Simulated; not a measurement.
# O_i (6-fold void) in SiO2 (P3_221), charge +1, part 2 of 4

Wanted: the geometry of O_i (6-fold void) at charge +1 in SiO2 (P3_221), and the states that it brings. We take a cell of 72 host atoms with 1 O put in.

Plane-wave PAW DFT, PBEsol, HSE06 and PBE0; relaxation and single points of a defect supercell at fixed charge in a uniform background.

So far. Step 2 (Relaxation, PBEsol): Among the atoms that came to bonding distance: O17–O73 1.37 Å (from 2.19).

## Step 3: Relaxing the atoms, HSE06

Level of this step: plane-wave PAW DFT, HSE06; relaxation of all atoms of a supercell at fixed charge in a uniform background; PAW set soft_1.

A change of functional changes the forces, most of all where a carrier localises, so the structure is relaxed again under HSE06.

The sampling is now the zone centre alone.

Contents of qp1_M1.hrelax/input.yaml:

```yaml
crystal:
  checkpoint: "../qp1_M1.relax.run"
  host: checkpoint
total_charge: 1
basis:
  ecutwfc: 420
  xc_grid: 2
hamiltonian:
  xc: hse06
  pseudopotentials: { kind: paw, paw: { folder: soft_1 } }
kpoints:
  mp_grid: { grid: [1, 1, 1] }
magnetization:
  spin_polarized: true
  initial_magnetization: 1
  spin_locking: { lock_magnetization: hard }
scf:
  occupations: { method: fixed }
  max_iter: 80
output:
  forces: true
  charged_corrections:
    epsilon: [2.49, 2.49, 2.52]
    static_epsilon: [4.63, 4.63, 4.85]
    defect_position: [0.463281, 0.173531, 0.405135]
relax:
  f_tol: 0.03
  max_steps: 40
  escape_saddle: false
checkpoint:
  read: "../qp1_M1.relax.run"
  write: "../qp1_M1.hrelax.run"
  compress: false
  write_wavefunctions: true
  write_every: 100000
```

Started as:

```console
$ dft run input.yaml --threads 8 --pin off --max-ram 18841MiB --backend cpu --events-out ev --progress --plain --runs-dir out
```

Numbers of over 12 decimals in the logs are rounded to 6 here.

Log:

```text
[...]
Warning: checkpoint.read: hamiltonian.xc differs: saved pbesol, current hse06; the SCF iterates under this deck's functional from the saved state
crystal.checkpoint: the structure is that of <dir>, a `relax` run, at its step 15: its result, under pbesol at a charge of 1 e; 73 atoms read, 0 with a starting moment; this deck's functional is hse06; crystal.structure_sha256 for this input is
exact exchange: scf.exx.singularity resolves to wigner_seitz, which cuts the screened interaction at the faces of the exchange supercell's Wigner-Seitz cell, so that each pair interacts once, at the shortest of its separations (the periodic images that this [...]
[...]
davidson cushion auto → on  (no smearing: the cushion is to keep the highest requested band from converging to the state above it; pin scf.eigensolver.cushion to override)
Crystal: 73 atoms, lattice volume = 923.038 Å³
Basis set: ecut = 420 eV, 18049 PW (Γ), exchange–correlation on 144×144×150 points (8 copies of the dense FFT grid, shifted against one another)
Bands: 268, of which v1, the nominal top of the filled ones, is band 195 counted from 1 (194 counted from 0)
Symmetry: 1 space group operations
[...]
k-points: 1
[...]
Starting moments: Σ|m| = 1 μB on 73 of 73 sites; this step starts from the density that it was given
[...]
iter 1 solved again at ethr=2.52e-4 eV; its pass at ethr=1.00e-1 eV (dr2=9.81e-1 eV) is discarded
[...]
SCF iter   2: F=—  HF=-43143.143975 eV  |F-HF|=—  |Δ(HF+E_count)|=   2.76e-1  Δρ=1.10e-3 (↑1.08e-3 ↓1.10e-3)  dr2=3.78e-2  dr2_m=1.10e-4  M=1.000 μB ∫|m|=1.075 μB  β_m=0.33  ethr=1.46e-5  ⟨swp⟩=5.0  Hψ=2845  notcnv=0
eigensolver tolerance schedule: the retry pair's looser diagonalisation over-reported the residual by 0.50 of it (diagonalisation noise at 0.55 of the residual, at the tolerance the schedule requests for it); [...]
SCF iter   3: F=—  HF=-43143.134163 eV  |F-HF|=—  |Δ(HF+E_count)|=   9.81e-3  Δρ=3.78e-4 (↑3.04e-4 ↓3.78e-4)  dr2=2.42e-3  dr2_m=1.43e-4  M=1.000 μB ∫|m|=1.075 μB  β_m=0.37  ethr=9.72e-6  ⟨swp⟩=3.0  Hψ=1215  notcnv=0
[...]
SCF iter   9: F=-43143.133982 eV  HF=-43143.133982 eV  |F-HF|=1.15e-9  |Δ(HF+E_count)|=   6.73e-8  Δρ=2.70e-6 (↑1.60e-6 ↓2.70e-6)  dr2=3.06e-8  dr2_m=2.97e-8  M=1.000 μB ∫|m|=1.074 μB  ethr=7.42e-11  ⟨swp⟩=4.0  Hψ=1370  notcnv=0
SCF 1 converged in 9 iterations: F = -43143.133982 eV  dr2 = 3.06e-8
[...]
Exchange kernel: α = 0.2500, screened, ω = 0.2079 Å⁻¹, Wigner–Seitz truncation, v(0) = 894.8054 eV·Å³, q-mesh 1×1×1, nearest image of the exchange supercell L = 9.90 Å, pair-density grid 45×45×54, without the augmentation charges, whose exchange is taken in [...]
Frozen-core exchange: fock
[...]
SCF iter   7: F=-43150.565761 eV  HF=-43150.565766 eV  |F-HF|=4.88e-6  |Δ(HF+E_count)|=   3.08e-5  Δρ=3.05e-5 (↑2.81e-5 ↓3.05e-5)  dr2=8.22e-6  dr2_m=4.50e-6  M=1.000 μB ∫|m|=1.104 μB  ethr=5.38e-8  ⟨swp⟩=5.0  Hψ=1695  notcnv=0
SCF 2 stopped early in 7 iterations: F = -43150.565761 eV  dr2 = 8.22e-6
  Residual-converged pass: ⟨swp⟩=4.0  Hψ=1559  notcnv=0  max |occ|·‖R‖ = 5.3e-6 eV (tolerance 6.7e-6 eV)  dr2=7.95e-6  dr2_m=4.50e-6  dr2_onsite=1.15e-6  max |Δocc| = 0.0e0
hybrid outer 1: dexx = +1.804e-1 eV, tail = 1.82e-4 eV
SCF iter   1: F=—  HF=-43150.564339 eV  |F-HF|=—  |Δ(HF+E_count)|=         —  Δρ=2.22e-5 (↑1.72e-5 ↓2.22e-5)  dr2=4.31e-6  dr2_m=1.16e-6  M=1.000 μB ∫|m|=1.104 μB  β_m=0.30  ethr=2.34e-7  ⟨swp⟩=6.0  Hψ=1391  notcnv=0
[...]
SCF iter   5: F=-43150.564345 eV  HF=-43150.564345 eV  |F-HF|=2.89e-8  |Δ(HF+E_count)|=   2.31e-7  Δρ=3.27e-6 (↑1.71e-6 ↓3.27e-6)  dr2=7.35e-8  dr2_m=3.28e-8  M=1.000 μB ∫|m|=1.104 μB  ethr=3.79e-11  ⟨swp⟩=7.0  Hψ=1720  notcnv=0  defer=10
SCF 3 converged in 5 iterations: F = -43150.564345 eV  dr2 = 7.35e-8
[...]
hybrid outer 2: dexx = +7.170e-6 eV, tail = 2.65e-7 eV, Δε = 1.13e-3 eV (about 5.31e-5 eV left of the loop's levels), ΔF = 1.47e-2 eV/Å (tail 2.28e-3)
this state was not tested for a lower state beside it, because the functional holds exact exchange (a hybrid, or Hartree-Fock), whose exchange loop this test does not read (fock_operator); [...]
relax step   1: F+E_penalty+E_count = -43150.56434512 eV  Δ(F+E_penalty+E_count) = +0.000e0 eV  max|allowed force component| = 9.755e-1 eV/Å  Δτ_max = 0.0000 Å  (21 SCF iters, accepted)
[...]
relax step   2: F+E_penalty+E_count = -43150.65109273 eV  Δ(F+E_penalty+E_count) = -8.675e-2 eV  max|allowed force component| = 5.250e-1 eV/Å  Δτ_max = 0.0302 Å  (9 SCF iters, dr2 threshold 5.95e-5 eV, accepted)
relax step   3: F+E_penalty+E_count = -43150.73271308 eV  Δ(F+E_penalty+E_count) = -8.162e-2 eV  max|allowed force component| = 6.513e-1 eV/Å  Δτ_max = 0.0442 Å  (11 SCF iters, dr2 threshold 1.72e-5 eV, accepted)
relax step   4: F+E_penalty+E_count = -43150.75276198 eV  Δ(F+E_penalty+E_count) = -2.005e-2 eV  max|allowed force component| = 3.408e-1 eV/Å  Δτ_max = 0.2000 Å  (13 SCF iters, dr2 threshold 1.00e-4 eV, accepted)
relax step   5: F+E_penalty+E_count = -43150.76553603 eV  Δ(F+E_penalty+E_count) = -1.277e-2 eV  max|allowed force component| = 4.537e-1 eV/Å  Δτ_max = 0.2000 Å  (12 SCF iters, dr2 threshold 3.18e-5 eV, accepted)
relax step   6: F+E_penalty+E_count = -43150.67470301 eV  Δ(F+E_penalty+E_count) = +9.083e-2 eV  max|allowed force component| = 1.122e0 eV/Å  Δτ_max = 0.1399 Å  (11 SCF iters, dr2 threshold 5.64e-5 eV, rejected (line search))
relax step   7: F+E_penalty+E_count = -43150.80965210 eV  Δ(F+E_penalty+E_count) = -4.412e-2 eV  max|allowed force component| = 1.352e-1 eV/Å  Δτ_max = 0.0700 Å  (15 SCF iters, accepted)
relax step   8: F+E_penalty+E_count = -43150.81982839 eV  Δ(F+E_penalty+E_count) = -1.018e-2 eV  max|allowed force component| = 7.923e-2 eV/Å  Δτ_max = 0.1000 Å  (12 SCF iters, dr2 threshold 1.63e-6 eV, accepted)
relax step   9: F+E_penalty+E_count = -43150.83162810 eV  Δ(F+E_penalty+E_count) = -1.180e-2 eV  max|allowed force component| = 1.797e-1 eV/Å  Δτ_max = 0.1463 Å  (15 SCF iters, accepted)
relax step  10: F+E_penalty+E_count = -43150.84567910 eV  Δ(F+E_penalty+E_count) = -1.405e-2 eV  max|allowed force component| = 4.656e-1 eV/Å  Δτ_max = 0.1978 Å  (14 SCF iters, dr2 threshold 1.11e-5 eV, accepted)
relax step  11: F+E_penalty+E_count = -43150.86073460 eV  Δ(F+E_penalty+E_count) = -1.506e-2 eV  max|allowed force component| = 7.208e-1 eV/Å  Δτ_max = 0.1940 Å  (11 SCF iters, dr2 threshold 1.00e-4 eV, accepted)
relax step  12: F+E_penalty+E_count = -43150.92243279 eV  Δ(F+E_penalty+E_count) = -6.170e-2 eV  max|allowed force component| = 3.990e-1 eV/Å  Δτ_max = 0.2000 Å  (12 SCF iters, dr2 threshold 1.00e-4 eV, accepted)
relax step  13: F+E_penalty+E_count = -43150.98478836 eV  Δ(F+E_penalty+E_count) = -6.236e-2 eV  max|allowed force component| = 2.992e-1 eV/Å  Δτ_max = 0.2000 Å  (14 SCF iters, dr2 threshold 4.88e-5 eV, accepted)
relax step  14: F+E_penalty+E_count = -43151.03570540 eV  Δ(F+E_penalty+E_count) = -5.092e-2 eV  max|allowed force component| = 6.012e-1 eV/Å  Δτ_max = 0.1977 Å  (15 SCF iters, dr2 threshold 2.74e-5 eV, accepted)
relax step  15: F+E_penalty+E_count = -43151.07627883 eV  Δ(F+E_penalty+E_count) = -4.057e-2 eV  max|allowed force component| = 8.701e-1 eV/Å  Δτ_max = 0.1969 Å  (15 SCF iters, dr2 threshold 1.00e-4 eV, accepted)
relax step  16: F+E_penalty+E_count = -43151.14306126 eV  Δ(F+E_penalty+E_count) = -6.678e-2 eV  max|allowed force component| = 2.490e-1 eV/Å  Δτ_max = 0.2000 Å  (15 SCF iters, dr2 threshold 1.00e-4 eV, accepted)
relax step  17: F+E_penalty+E_count = -43151.15784782 eV  Δ(F+E_penalty+E_count) = -1.479e-2 eV  max|allowed force component| = 7.885e-2 eV/Å  Δτ_max = 0.1143 Å  (14 SCF iters, dr2 threshold 5.07e-6 eV, accepted)
relax step  18: F+E_penalty+E_count = -43151.16061185 eV  Δ(F+E_penalty+E_count) = -2.764e-3 eV  max|allowed force component| = 5.983e-2 eV/Å  Δτ_max = 0.0567 Å  (17 SCF iters, accepted)
[...]
relax step  19: F+E_penalty+E_count = -43151.16143996 eV  Δ(F+E_penalty+E_count) = -8.281e-4 eV  max|allowed force component| = 2.846e-2 eV/Å  Δτ_max = 0.0184 Å  (13 SCF iters, accepted)
hybrid SCF converged: 2 outer / 13 inner (+0 warm-up), last move |dexx| = 3.47e-6 eV, tail = 2.95e-8 eV
Magnetization: 1.0000 μB (195.0000 up, 194.0000 down)
Absolute magnetization: 1.0887 μB (∫|ρ↑−ρ↓|, with the PAW one-centre terms)
[...]
Per-site moments (μB) at R_I (Å): [(-4.0947944316763875e-7, 0.663334), (2.1626624625273903e-6, 0.663525), (-4.922850307537842e-6, 0.659548), [... 70 left out ...]
Free energy (F): -43151.161440 eV
[...]
Internal energy: -43151.161440 eV  (E = F + TS)
E sigma→0 (E₀):  -43151.161440 eV
Fermi energy:    1.143352 (↑ 1.142734, ↓ 1.143352) eV
[...]
--- Forces (eV/Å), atoms counted from 1 ---
  atom   1  Si     0.00235862     0.01038786     0.00028278
  atom   2  Si     0.00040663    -0.00185256    -0.00240133
  atom   3  Si    -0.00089320     0.02356947     0.00732310
  [... 3 atoms left out ...]
  atom   7  O      0.00485428    -0.01534540    -0.01202413
  [... 1 atom left out ...]
  atom   9  O     -0.00397859    -0.00755657     0.00509810
  [... 1 atom left out ...]
  atom  11  Si     0.02589703    -0.00389774     0.02125467
  [... 5 atoms left out ...]
  atom  17  O     -0.00118064     0.00488049    -0.01198899
  [... 5 atoms left out ...]
  atom  23  O      0.00221152    -0.00172703     0.00037280
  [... 13 atoms left out ...]
  atom  37  Si     0.00158850     0.00867061    -0.00535607
  [... 2 atoms left out ...]
  atom  40  O      0.00414016     0.00218072     0.00459487
  [... 2 atoms left out ...]
  atom  43  O     -0.00191414    -0.00522210    -0.00312109
  [... 29 atoms left out ...]
  atom  73  O      0.01112133    -0.00392134     0.00388391
  max |Σ_I F_I| component: 1.07e-3 eV/Å
[...]
--- Band table (eV) ---
[...]
guard bands above this table: 25 of the run's 268 bands. The solve was not asked for them (output.publish_guard_bands: true or output.eigenvalues: true publishes all)
--- Relaxed structure (19 steps of the walk, 18 accepted, 0 SCFs on fresh bases) ---
  F+E_penalty+E_count = -43151.16143996 eV   max|allowed force component| = 2.846e-2 eV/Å
  atoms:
    - { symbol: Si, position: [-7.516434937598904e-5, 0.233663, 0.159698] }
    - { symbol: Si, position: [0.267789, 0.261605, -0.000164] }
    - { symbol: Si, position: [0.238968, -0.006843, 0.329339] }
    [... 3 atoms left out ...]
    - { symbol: O, position: [0.204271, 0.121158, 0.394021] }
    [... 1 atom left out ...]
    - { symbol: O, position: [0.376400, 0.079317, 0.230749] }
    [... 1 atom left out ...]
    - { symbol: Si, position: [0.229441, 0.247849, 0.492264] }
    [... 5 atoms left out ...]
    - { symbol: O, position: [0.410327, 0.293575, 0.569640] }
    [... 5 atoms left out ...]
    - { symbol: O, position: [0.292639, 0.920759, 0.438345] }
    [... 13 atoms left out ...]
    - { symbol: Si, position: [0.506059, 0.239966, 0.168144] }
    [... 2 atoms left out ...]
    - { symbol: O, position: [0.579272, 0.373714, 0.273004] }
    [... 2 atoms left out ...]
    - { symbol: O, position: [0.710086, 0.132999, 0.389178] }
    [... 29 atoms left out ...]
    - { symbol: O, position: [0.527447, 0.429103, 0.530508] }
```

It took 32 min on 8 threads of Arm Neoverse V2, shared host; peak memory 2.8 GiB; 4 h of CPU time.

The steps of the relaxation:

| step | energy less that of the first step (eV) | largest force component (eV/Å) |
| --- | --- | --- |
| 1 | 0.0000 | 0.9755 |
| 2 | -0.0867 | 0.5250 |
| 3 | -0.1684 | 0.6513 |
| 4 | -0.1884 | 0.3408 |
| 5 | -0.2012 | 0.4537 |
| 6 | -0.1104 | 1.1222 |
| 7 | -0.2453 | 0.1353 |
| 8 | -0.2555 | 0.0792 |
| 9 | -0.2673 | 0.1797 |
| 10 | -0.2813 | 0.4656 |
| 11 | -0.2964 | 0.7208 |
| 12 | -0.3581 | 0.3990 |
| 13 | -0.4204 | 0.2992 |
| 14 | -0.4714 | 0.6012 |
| 15 | -0.5119 | 0.8701 |
| 16 | -0.5787 | 0.2490 |
| 17 | -0.5935 | 0.0788 |
| 18 | -0.5963 | 0.0598 |
| 19 | -0.5971 | 0.0285 |

Relaxation step 6 was tried and not accepted.

The atoms that moved most (Å):

| atom | dx | dy | dz | length |
| --- | --- | --- | --- | --- |
| O73 | -0.458 | 1.737 | 0.941 | 2.028 |
| O17 | -0.242 | 0.253 | 0.237 | 0.422 |
| O51 | -0.245 | -0.082 | -0.261 | 0.367 |
| O15 | -0.166 | -0.218 | -0.149 | 0.312 |
| O7 | 0.252 | 0.086 | -0.046 | 0.270 |
| O5 | -0.219 | -0.067 | 0.028 | 0.230 |
| O53 | -0.164 | -0.031 | 0.110 | 0.200 |
| O49 | 0.122 | -0.132 | 0.068 | 0.192 |

The largest force component ends at 0.0285 eV/Å, within the tolerance of 0.03 eV/Å. The energy fell by 0.60 eV.

Neighbours of O73 at the end:

| atom | distance (Å) |
| --- | --- |
| O17 | 1.330 |
| Si46 | 2.501 |
| O69 | 2.563 |
| O61 | 2.565 |
| Si11 | 2.607 |
| O5 | 2.677 |
| O49 | 2.843 |
| O41 | 2.879 |
| Si57 | 2.892 |
| O51 | 2.892 |

[end of part 2 of 4]

[Logs are printed without paths, hosts, clocks, repeated set-up lines and the standing remarks that a program may print on its own settings, such as how far it seeks lower states.]

[Hosts, paths, dates, database ids (printed as entryN), source tags and the programs' standing remarks are cut or masked in the printed files.]

[A defect's name tells the site on which it was built; relaxed atoms can leave that site.]

[For some hosts the program warned that the k-mesh of the response run may be too coarse for force constants and the static dielectric constant; such warnings are not shown here.]
